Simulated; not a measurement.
# EuNbO3: unfolded bands, part 2 of 2

Aim: the bands of EuNbO3 unfolded onto the small cell's zone, to see what the superstructure does to them. Spin–orbit coupling is left out of the bands unless a step names it.

DFT, LDA+U, plane-wave PAW, default files, scalar-relativistic.

So far: The structure; Effective bands.

### Step 2. Effective bands (continued)

Peaks of A(k,E) at the labelled points: for each region the eleven nearest the zero at most, each over 6 % of that point's highest, and the highest may be left out; weight and spread sum the levels within three half widths or 0.3 eV, so near peaks share levels. Peaks of the spectral function:

| point | weight on | E (eV) | A (1/eV) | weight near the peak | rms spread of levels (eV) |
| --- | --- | --- | --- | --- | --- |
| Γ | total | -3.79 | 2.409 | 6.136 | 0.063 |
| Γ | total | -2.63 | 9.392 | 4.062 | 0.062 |
| Γ | total | -2.51 | 20.89 | 7.035 | 0.118 |
| Γ | total | -2.31 | 20.41 | 6.034 | 0.093 |
| Γ | total | -1.29 | 30.06 | 5.889 | 0.025 |
| X | total | -4.31 | 24.53 | 3.89 | 0.005 |
| X | total | -2.65 | 21.22 | 6.998 | 0.109 |
| X | total | -2.49 | 15.01 | 5.998 | 0.091 |
| X | total | -0.99 | 6.692 | 2 | 0.122 |
| X | total | -0.75 | 6.636 | 2 | 0.122 |
| M | total | -5.07 | 14.31 | 5.93 | 0.172 |
| M | total | -4.81 | 11.04 | 3.971 | 0.135 |
| M | total | -4.31 | 2.324 | 0.315 | 0.002 |
| M | total | -3.79 | 10.62 | 1.706 | 0.008 |
| M | total | -2.71 | 18.25 | 7.009 | 0.059 |
| M | total | -2.59 | 27.76 | 7.009 | 0.059 |
| R | total | -7.47 | 20.23 | 5.807 | 0.087 |
| R | total | -7.31 | 19.55 | 5.807 | 0.087 |
| R | total | -3.97 | 17.64 | 5.864 | 0.122 |
| R | total | -3.73 | 15.97 | 5.579 | 0.114 |
| R | total | -2.71 | 19.87 | 4.006 | 0.074 |
| R | total | -2.53 | 9.137 | 6.965 | 0.166 |
| R | total | -2.35 | 17.91 | 3.966 | 0.083 |

The DOS has structure finer than the step of the table below, so its rows give means over 1 eV, whole bins alone (the curve runs from -22.7 to 0.375 eV). Peaks (eV: height): total -20.1: 12.6, -17.8: 16.1, -4.7: 14.7, -2.6: 65.9; O 2p -6.9: 6.90, -6.4: 8.46, -5.3: 7.28, -4.7: 13.1; Eu 4f -2.6: 64.5; Nb 4d -19.6: 1.56, -8.1: 3.25, -6.9: 1.93, 0.2: 2.28; Eu 5d -19.2: 0.430, -6.4: 0.733, -6.1: 0.700, -4.7: 0.468.

* holds the states left over by the projection beside any projected weight of its own, shared among the starred shells. Table of DOS by E, zero at the Fermi level; means over each step; 7 of 12 lines; values in states/eV/cell:

```
E (eV)  total     O 2p    Eu 4f    Nb 4d    Eu 5d    Nb 5s   Eu 6p*
   -22      0        0        0        0        0        0        0
   -21   2.20   0.0137   5.1e-4   0.0627   0.0510    0.201        0
   -20   8.71   0.0464  0.00834    0.596    0.224    0.237        0
   -19   7.02   0.0185  0.00931    0.278    0.262   0.0860        0
   -18   4.80   0.0600   9.2e-4   0.0454   0.0168  0.00187        0
   -17   1.27  0.00759   2.5e-4  0.00564  0.00324  0.00186        0
   -16      0        0        0        0        0        0        0
   -15      0        0        0        0        0        0        0
   -14      0        0        0        0        0        0        0
   -13      0        0        0        0        0        0        0
   -12      0        0        0        0        0        0        0
   -11      0        0        0        0        0        0        0
   -10      0        0        0        0        0        0        0
    -9      0        0        0        0        0        0        0
    -8   5.67     3.67   0.0150     1.46    0.178    0.174   0.0280
    -7   7.88     5.44   0.0367     1.61    0.339   0.0984    0.115
    -6   7.94     6.10   0.0853    0.902    0.496   0.0505   0.0747
    -5   9.88     8.66    0.216    0.256    0.346   0.0404   0.0868
    -4   4.63     4.24    0.149   0.0496    0.106  0.00121   0.0238
    -3   11.5    0.194     11.2   0.0499   0.0240  0.00228  0.00350
    -2   2.46    0.212     2.22   0.0150  0.00978   1.3e-4  0.00189
    -1  0.894   0.0553   0.0145    0.766   0.0511   2.7e-4  0.00293
```

Sums over each group's atoms; a table of it gives point samples, which can step over narrow peaks. Table of DOS of the group by E, zero at the Fermi level; 7 of 11 lines; values in states/eV:

```csv
E (eV),O7: O 2p,Eu1: Eu 4f,O5: O 2p,Nb3: Nb 4d,Eu1: Eu 5d,Nb3: Nb 5s,Eu1: Eu 6s
-22,0,0,0,0,0,0,0
-21,0.00743,3.6e-4,0.00353,0.0809,0.0564,0.271,0.0493
-20,0.0308,0.00255,0.0153,0.301,0.177,0.162,0.0243
-19,0.0105,0.00674,0.00496,0.228,0.285,0.129,0.0838
-18,0.0455,5.3e-4,0.0234,0.0568,0.0180,3.0e-4,6.6e-4
-17,0,0,0,0,0,0,0
-16,0,0,0,0,0,0,0
-15,0,0,0,0,0,0,0
-14,0,0,0,0,0,0,0
-13,0,0,0,0,0,0,0
-12,0,0,0,0,0,0,0
-11,0,0,0,0,0,0,0
-10,0,0,0,0,0,0,0
-9,0,0,0,0,0,0,0
-8,3.69,0.0168,1.87,2.39,0.228,0.307,0.0975
-7,3.60,0.0339,1.82,1.60,0.301,0.0991,0.101
-6,4.62,0.0934,2.31,0.796,0.591,0.0485,0.0199
-5,5.35,0.255,2.70,0.207,0.324,0.0335,0.0549
-4,2.76,0.193,1.35,0.0116,0.0969,2.9e-4,0.00429
-3,1.1e-4,0.0265,8.1e-5,0.00184,9.1e-6,1.3e-6,0
-2,0,0,0,0,0,0,0
-1,0.0251,0.0114,0.0138,0.795,0.0605,1.2e-4,6.3e-4
0,0.247,0.0268,0.124,1.99,0.137,0.00365,0.0114
```

Simulated valence spectra by photon energy, shown to 13 eV, since a deeper line would dwarf them at some energies; the 100 % can be that line's tail at the edge; this run's widths, added to any smearing of the DOS itself: Gaussian 0.45 eV, Lorentzian 0.05 eV plus 0.03 an eV of depth. Intensity against binding energy, zero at the Fermi level; values in % of the maximum within 13 eV:

| binding energy (eV) | 21.2 eV | 100 eV | 1486.7 eV | 5950 eV | 8047.8 eV |
| --- | --- | --- | --- | --- | --- |
| -1.0 | 0.473 | 0.157 | 0.149 | 0.355 | 0.517 |
| -0.5 | 1.14 | 0.218 | 0.239 | 0.515 | 0.709 |
| 0.0 | 18.2 | 0.720 | 1.67 | 3.56 | 4.37 |
| 0.5 | 29.1 | 1.05 | 2.73 | 5.65 | 6.84 |
| 1.0 | 15.0 | 0.909 | 1.81 | 3.45 | 4.16 |
| 1.5 | 2.44 | 1.43 | 1.45 | 1.86 | 2.13 |
| 2.0 | 3.56 | 8.51 | 8.36 | 8.66 | 8.90 |
| 2.5 | 22.1 | 89.0 | 88.8 | 88.9 | 88.9 |
| 3.0 | 8.31 | 29.1 | 28.9 | 29.2 | 29.5 |
| 3.5 | 8.71 | 3.66 | 2.49 | 3.11 | 3.56 |
| 4.0 | 43.1 | 9.00 | 2.51 | 4.43 | 5.69 |
| 4.5 | 92.2 | 17.2 | 4.04 | 9.86 | 13.6 |
| 5.0 | 85.0 | 15.5 | 3.75 | 9.98 | 14.1 |
| 5.5 | 60.9 | 10.3 | 2.90 | 9.34 | 13.6 |
| 6.0 | 78.6 | 11.6 | 4.04 | 13.9 | 20.0 |
| 6.5 | 94.0 | 12.2 | 4.81 | 15.2 | 21.3 |
| 7.0 | 80.4 | 9.84 | 4.11 | 12.6 | 17.7 |
| 7.5 | 72.5 | 8.45 | 3.75 | 11.5 | 16.4 |
| 8.0 | 63.7 | 6.97 | 3.27 | 9.51 | 13.5 |
| 8.5 | 17.5 | 1.94 | 0.969 | 3.05 | 4.46 |
| 9.0 | 4.37 | 0.555 | 0.317 | 1.39 | 2.21 |
| 9.5 | 2.23 | 0.317 | 0.214 | 1.18 | 1.95 |
| 10.0 | 1.42 | 0.223 | 0.179 | 1.16 | 1.96 |
| 10.5 | 1.01 | 0.174 | 0.166 | 1.21 | 2.09 |
| 11.0 | 0.758 | 0.145 | 0.164 | 1.32 | 2.29 |
| 11.5 | - | 0.127 | 0.170 | 1.47 | 2.57 |
| 12.0 | - | 0.116 | 0.181 | 1.67 | 2.93 |
| 12.5 | - | 0.111 | 0.200 | 1.93 | 3.41 |

Maxima picked by a test of local sharpness, so broad peaks and shoulders can be missing; peaks within 0.45 eV of a curve's cut are left out. Valence peaks, by row:

```
photon energy (eV)  binding energy (eV)  height (% of the maximum within 13 eV)  main shell  its share (%)
              21.2                  6.4                                   94.71        O 2p          67.67
              21.2                  4.7                                     100        O 2p          91.45
              21.2                  2.6                                   23.68       Eu 4f          61.82
              21.2                 0.35                                   30.36       Nb 4d           89.2
               100                 19.4                                   7.594        O 2s          88.99
               100                  6.3                                   12.66        O 2p          93.09
               100                  4.7                                    18.4        O 2p          90.61
               100                  2.6                                     100       Eu 4f          98.73
              1487                 20.1                                   18.61       Eu 5p          66.11
              1487                 17.7                                   17.89       Eu 5p          89.04
              1487                  6.4                                   4.861       Nb 4d          41.96
              1487                  4.7                                   4.299       Eu 4f          35.04
              1487                  2.6                                     100       Eu 4f          99.59
              5950                 20.2                                     205       Eu 5p          86.92
              5950                 17.7                                   232.7       Eu 5p          96.15
              5950                  6.3                                   15.66       Nb 4p          31.98
              5950                 4.75                                   11.05       Nb 4p          31.16
              5950                  2.6                                     100       Eu 4f          98.57
              5950                 0.35                                   5.805       Nb 4d          76.11
              8048                 20.2                                   365.3       Eu 5p           88.9
              8048                 17.7                                   421.2       Eu 5p          96.82
              8048                  6.3                                   22.15       Nb 4p          35.93
              8048                 4.75                                   15.42       Nb 4p          35.48
              8048                  2.6                                     100       Eu 4f          97.93
              8048                 0.35                                   7.042       Nb 4d          73.28
```

Shapes are the site's partial DOS without matrix elements, which overweights lines from ligand s bands. Table of intensity by emission energy less the core level's binding energy, zero at the Fermi level; read off at these points; values in % of the unpolarised maximum:

```csv
emission energy less the core level's binding energy (eV),Nb L-beta2,O K
-22.50,4.86,0.0882
-22.00,6.64,0.108
-21.50,9.42,0.154
-21.00,13.5,0.273
-20.50,18.8,0.458
-20.00,23.6,0.471
-19.62,25.1,0.403
-19.50,24.9,0.391
-19.00,21.3,0.340
-18.50,16.0,0.351
-18.00,11.8,0.596
-17.50,8.90,0.598
-17.00,6.86,0.324
-16.50,5.50,0.229
-16.00,4.69,0.214
-15.50,4.24,0.221
-15.00,4.04,0.239
-14.50,4.02,0.263
-14.00,4.16,0.296
-13.50,4.44,0.337
-13.00,4.89,0.389
-12.50,5.54,0.457
-12.00,6.46,0.547
-11.50,7.77,0.669
-11.00,9.66,0.841
-10.50,12.5,1.10
-10.00,17.0,1.52
-9.50,24.6,2.32
-9.00,37.7,4.34
-8.50,58.7,13.9
-8.00,82.4,40.2
-7.50,96.9,50.7
-7.12,100.0,56.4
-7.00,99.6,59.2
-6.50,91.5,71.5
-6.00,73.8,68.3
-5.50,54.8,63.0
-5.00,40.9,88.0
-4.72,35.1,99.7
-4.50,31.2,93.7
-4.00,23.9,48.4
-3.50,19.7,12.6
-3.00,18.6,5.45
-2.50,20.0,7.65
-2.00,24.3,3.00
-1.50,34.4,1.39
-1.00,49.6,1.50
-0.50,58.3,2.45
0.00,49.4,2.04
0.50,31.8,0.639
1.00,19.2,0.435
```

Sums over each group's atoms; left-over states aren't shared out by site. Site centres, by row:

```csv
group,element,shell,occupied states,centre of occupied part (eV),centre up to the window's top (eV)
Eu1,Eu,6s,0.5193,-11.21,-11.05
Eu1,Eu,5p,11.69,-18.98,-18.98
Eu1,Eu,5d,2.164,-9.229,-8.932
Eu1,Eu,4f,14.01,-2.713,-2.711
Nb3,Nb,5s,0.8956,-14.81,-14.77
Nb3,Nb,4p,0.5577,-12.81,-12.81
Nb3,Nb,4d,6.962,-7.206,-6.353
O5,O,2s,3.279,-19.03,-19.02
O5,O,2p,9.615,-5.831,-5.79
O7,O,2s,6.557,-19.03,-19.02
O7,O,2p,19.23,-5.827,-5.787
```

Window up to 0.4 eV. Shell moments, by row:

| element | shell | occupied states an atom | centre of occupied part (eV) | rms width of occupied part (eV) | centre up to the window's top (eV) | rms width up to the window's top (eV) |
| --- | --- | --- | --- | --- | --- | --- |
| Eu | 6s | 0.2596 | -11.21 | 6.482 | -11.05 | 6.573 |
| Eu | 5p | 5.845 | -18.98 | 1.257 | -18.98 | 1.257 |
| Eu | 6p* | 0.1712 | -5.906 | 1.454 | -5.748 | 1.733 |
| Eu | 5d | 1.082 | -9.229 | 6.282 | -8.932 | 6.399 |
| Eu | 4f | 7.007 | -2.713 | 0.8075 | -2.711 | 0.811 |
| Nb | 5s | 0.4478 | -14.81 | 6.549 | -14.77 | 6.58 |
| Nb | 4p | 0.2788 | -12.81 | 6.712 | -12.81 | 6.712 |
| Nb | 5p* | 0.06107 | -5.028 | 1.709 | -4.679 | 2.107 |
| Nb | 4d | 3.481 | -7.206 | 5.759 | -6.353 | 5.912 |
| O | 2s | 1.639 | -19.03 | 2.32 | -19.02 | 2.351 |
| O | 2p | 4.808 | -5.828 | 1.644 | -5.788 | 1.711 |

Shapes are the site's partial DOS without matrix elements, which overweights lines from ligand s bands. Emission peaks, by row:

```csv
line,energy (eV),height (%)
Nb L-beta2,-19.65,25.07
Nb L-beta2,-7.1,100
Nb L-beta2,-0.5,58.4
O K,-6.3,73.53
O K,-4.7,100
O K,-2.55,7.737
```

Recipe: projected DOS times atomic cross section and asymmetry factor (unpolarised light, 54.7° from the beam), occupied states only, Fermi edge at 77 K, a Lorentzian width of 0.05 eV growing by 0.03 eV per eV of binding energy, and a resolution of 0.45 eV. Curves are cut 10 eV under the photon energy, above any shell that the free atom's threshold puts out of reach, or at the lower edge of the window: 11.2 eV at 21.2 eV, 22.8 eV at 100 eV, 22.8 eV at 1486.7 eV, 22.8 eV at 5950 eV and 22.8 eV at 8047.8 eV. A star in tables and legends marks shells that hold the states left over by the projection (0.3 % of the filled ones), a stand-in for orbitals that the files don't project on. Matrix elements of the solid and inelastic losses aren't modelled, nor non-dipole terms, which matter above 3 keV.

Share of each shell in the spectrum's area (%), by photon energy:

```csv
shell,21.2 eV,100 eV,1486.7 eV,5950 eV,8047.8 eV
Eu 5p,0.0,2.8,28.8,73.0,78.7
Eu 5d,3.7,0.1,1.7,1.6,1.3
Eu 4f,2.5,48.9,44.9,8.0,4.7
Nb 4p,0.0,0.2,2.1,3.0,2.9
Nb 4d,26.1,0.7,6.4,2.4,1.6
O 2s,0.0,11.2,13.0,10.4,9.1
O 2p,67.7,36.0,2.6,0.5,0.3
```

Cross sections used, in Mb an electron:

```
shell  21.2 eV  100 eV  1486.7 eV  5950 eV  8047.8 eV
Eu 5p        -   0.055     0.0017   1.1e-4     5.3e-5
Eu 5d      2.6   0.013     5.5e-4   1.3e-5     4.7e-6
Eu 4f     0.21    0.80     0.0022   9.9e-6     2.6e-6
Nb 4p        -   0.070     0.0026   9.4e-5     4.0e-5
Nb 4d      5.1   0.023     6.5e-4   5.9e-6     1.8e-6
 O 2s        -    0.26     9.4e-4   1.8e-5     7.3e-6
 O 2p      2.7    0.29     6.3e-5   3.1e-7     9.4e-8
```

At this lattice the functional leaves a pressure of -6.1 GPa, which narrows the bands against the functional's own equilibrium. At the Fermi level the DOS is 2.54 states/eV a cell, and on the broadened curves Nb 4d holds 77 % of the total there.

### Step 3. Summary of results

```yaml
least_gap_of_the_main_run_on_its_meshes_and_path: under 0.05 eV or none
weight_of_the_stored_levels_near_the_edges_6_ev_each_way_at_most_held_by_levels_of_under_half_a_state: 3 %, in 3.7 levels a point
strongest_listed_peak_within_13_ev_of_the_zero_at_1486p7_ev: 2.6 eV binding, mostly Eu 4f
strongest_listed_peak_within_13_ev_of_the_zero_at_21p2_ev: 4.7 eV binding, mostly O 2p
eu_4f_centre_of_the_filled_part: -2.71 eV (7.0 states an atom)
```

In EuNbO3, 92 % of the unfolded weight of the stored levels near the edges (6 eV each way at most) lies in levels of weight 0.8 or more, which follow one band of the small cell, and 3 % in levels under 0.5 (counting the strongest levels, 40 or so a point); close or degenerate levels can share a band's weight without a visible splitting, and the cell has no clear gap on its mesh. At 21.2 eV the valence spectrum has its highest listed peaks within 10.8 eV at 0.3 eV (Nb 4d), 4.7 eV (O 2p) and 6.4 eV (O 2p). At 1486.7 eV the valence spectrum has its highest listed peak within 13 eV at 2.6 eV (Eu 4f). The shell named is the one with most of the intensity, cross sections included, not always the one with most states there. The state is magnetic, reached from one typed start; no other magnetic start was tried. Band theory can't give the multiplets or the screened and unscreened peaks that open f shells show in photoemission, so the f part is a rough guide. Spin–orbit coupling is left out, which matters for the heavy atoms here. The small cell is a construct: the lattice that results if the sites told apart by the superstructure are taken as alike. No such crystal need exist. Point labels of the unfolded spectra are those of the small cell's ideal zone; band tables of other cells use their own zones, and a strained cell shifts the points a little. In an ordered cell, fractional weights come from the new period, which folds the small cell's bands onto each other and mixes them.

Cost of the run (SCF, states at listed k-points, bands and DOS, LDA+U, spin-polarised, EuNbO3, 10 atoms, k-mesh 6×6×6, cutoff 420 eV, dense mesh 10×10×10): 19 s of wall time on 4 threads of AMD EPYC 9R45 (Zen 5), shared host.

[Logs are printed without paths, hosts, clocks, repeated set-up lines and the standing remarks that a program may print on its own settings, such as how far it seeks lower states.]

[Hosts, paths, dates, database ids (printed as entryN), source tags and the programs' standing remarks are cut or masked in the printed files.]

[Maps of the electrostatic potential energy from the program leave out the sawtooth potential of an applied field or a dipole correction, so their vacuum need not be flat; work functions include it.]
